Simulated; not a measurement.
Consider EuCl2, space group P4_2/mnm.

It takes space group P4_2/mnm (No. 136, tetragonal). Conventional cell: a = 6.671 Å, b = 6.671 Å, c = 4.413 Å, α = 90.00°, β = 90.00°, γ = 90.00°. Eu has 6 Cl at 2.86 to 2.88 Å nearest. Cl has 3 Eu at 2.86 to 2.88 Å nearest. Farther neighbours and most contacts between anions are not listed.

```yaml
crystal:
  lattice:
    - [6.67126, 0.00000, 0.00000]
    - [0.00000, 6.67126, 0.00000]
    - [0.00000, 0.00000, 4.41279]
  atoms:
    - { symbol: Eu, position: [0.00000, 0.00000, 0.00000] }
    - { symbol: Eu, position: [0.50000, 0.50000, 0.50000] }
    - { symbol: Cl, position: [0.30353, 0.30353, 0.00000] }
    - { symbol: Cl, position: [0.69647, 0.69647, 0.00000] }
    - { symbol: Cl, position: [0.80353, 0.19647, 0.50000] }
    - { symbol: Cl, position: [0.19647, 0.80353, 0.50000] }
```

Level of theory: LDA with U = 6 eV on Eu f; plane-wave spin-polarised DFT, collinear, default PAW files, self-consistent single point. Run with cutoff 420 eV, 6×6×8 k-mesh, Fermi-Dirac occupations, smearing width 0.02 eV, search for lower states off, initial order ferro ++, supercell matrix ([1, 0, 0], [0, 1, 0], [0, 0, 1]), start orbitals atoms, PAW set soft 2, starting moments 7 7 0 0 0 0 μB. The run is spin-polarised. Functional: LDA with U = 6 eV on Eu f. The cell is a computed entry of a database, at its computed volume; whether it is the phase that this substance takes at low temperature was not checked, so the results belong to this structure alone. The program's own search for lower states was off in the run that this rests on. The 4f shell is half filled, so it carries no orbital moment to first order.

Give the site moment at this level of theory.

By Hund's rule a half-filled 4f shell holds seven parallel spins, so Eu carries about 7 μB. The site moments add up to 13.66 μB, near the cell's 14.00 μB; the rest lies between the atoms. Symmetry leaves 2 kinds of site among the 6 atoms, and equivalent atoms carry values of equal size. Of the site moment by atom, the largest in size is 6.86 μB, on Eu1.

Site moment by atom:

```tsv
atom	site moment (μB)
Eu1	6.86
Eu2	6.86
Cl3	-0.02
Cl4	-0.02
Cl5	-0.02
Cl6	-0.02
```

Run time: 25 s on 4 threads of Arm Neoverse V1, shared host (SCF, LDA+U, spin-polarised, EuCl2, 6 atoms, k-mesh 6×6×8, cutoff 420 eV).

[Logs and program files are shortened in this print: banners, set-up blocks, solver, clock and traceback lines can be left out without a mark of their own.]

[Logs are printed without paths, hosts, clocks, repeated set-up lines and the standing remarks that a program may print on its own settings, such as how far it seeks lower states.]

[Hosts, paths, dates, database ids (printed as entryN), source tags and the programs' standing remarks are cut or masked in the printed files.]

[Where a cell is said to come from a database of computed structures, the database is the Materials Project.]
